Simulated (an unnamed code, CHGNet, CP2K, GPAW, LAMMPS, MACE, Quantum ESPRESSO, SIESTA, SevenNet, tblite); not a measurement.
## Water on Al(100) at 300 K (96 atoms): runs against a plane-wave reference

The cell holds 96 atoms: 36 Al, 20 O and 40 H. Cell: a = 8.591 Å, b = 8.591 Å, c = 16.805 Å, α = 90.0°, β = 90.0°, γ = 90.0°. It derives from Al (Al(100), 4 layers of 3 x 3 atoms, a = 4.05 A). 20 H2O placed at random, at 0.997 g/cm³, on a fixed slab of Al(100), 4 layers of 3 x 3 atoms, a = 4.05 Å, filling the gap to the slab's periodic image; overlaps pushed apart, then 10 ps at 400 K with 12-6 metals of Heinz, Vaia, Farmer and Naik (J. Phys. Chem. C 112, 17281 (2008)); SPC/E water (Berendsen, Grigera and Straatsma, J. Phys. Chem. 91, 6269 (1987)). Snapshot after 20 ps at 300 K and fixed volume. Regions: solid, 36 atoms (36 Al); liquid, 60 atoms (20 O and 40 H).

Geometry: as built.

The reference, a calculation:

```
method                 : Kohn-Sham DFT, PBE, SSSP efficiency 1.3.0 pseudopotentials, plane waves (Quantum ESPRESSO 7.5); sssp-pbe-1.3.0-efficiency, cutoffs 60/480 Ry, Γ point
r.m.s. force component : 0.534 eV/Å
longest force          : 1.731 eV/Å
pressure               : -0.459 GPa
time                   : 4.1 min on 4 MPI ranks of Arm Neoverse V2, shared host
CPU time               : 17 min
```

Runs, in no order:
A. SevenNet l3i5 potential: machine-learned interatomic potential SevenNet l3i5, trained on PBE(+U) plane-wave data
B. CP2K BLYP, DZVP-MOLOPT-SR, 600/50 Ry, diagonalisation: Kohn-Sham DFT, BLYP, GTH-BLYP pseudopotentials, Gaussian and plane waves, DZVP-MOLOPT-SR-GTH, diagonalisation
C. GPAW PBE, LCAO szp(dzp), h 0.18 Å: Kohn-Sham DFT, PBE, PAW, atomic orbitals (szp(dzp))
D. CP2K PBE+D3, DZVP-MOLOPT-SR, 600/50 Ry, diagonalisation: Kohn-Sham DFT, PBE+D3, GTH-PBE pseudopotentials, Gaussian and plane waves, DZVP-MOLOPT-SR-GTH, diagonalisation
E. SIESTA PBE, DZP, shift 0.01 Ry, mesh 500 Ry: Kohn-Sham DFT, PBE, PseudoDojo 0.4.1 norm-conserving pseudopotentials (converted to PSML), numerical atomic orbitals (DZP), diagonalisation

Q: Order them from the smallest to the largest r.m.s. force difference.

D, B, E, A, C.

```csv
run,"Δ force, r.m.s. (meV/Å)",share of r.m.s. force (%)
"D. CP2K PBE+D3, DZVP-MOLOPT-SR, 600/50 Ry, diagonalisation",37.4,7.01
"B. CP2K BLYP, DZVP-MOLOPT-SR, 600/50 Ry, diagonalisation",77.0,14.4
"E. SIESTA PBE, DZP, shift 0.01 Ry, mesh 500 Ry",161,30.1
A. SevenNet l3i5 potential,234,43.7
"C. GPAW PBE, LCAO szp(dzp), h 0.18 Å",1211,227
```

With short bonds to hydrogen, sets of potentials differ among themselves by several per cent in forces even at converged cutoffs, so the reference isn't exact here either. Machine-learned potentials mimic data converged in k, so the reference's own k-point error enters their differences. The network of contacts between molecules at the start is that of the classical potential that made the cell, and needn't be the one that DFT or experiment would give. The electronic-structure runs sample only Γ, in a cell whose shortest periodic width is 9 Å, which is coarse for a cell with partly filled levels.

[Logs are printed without paths, hosts, clocks, repeated set-up lines and the standing remarks that a program may print on its own settings, such as how far it seeks lower states.]

[Hosts, paths, dates, database ids (printed as entryN), source tags and the programs' standing remarks are cut or masked in the printed files.]
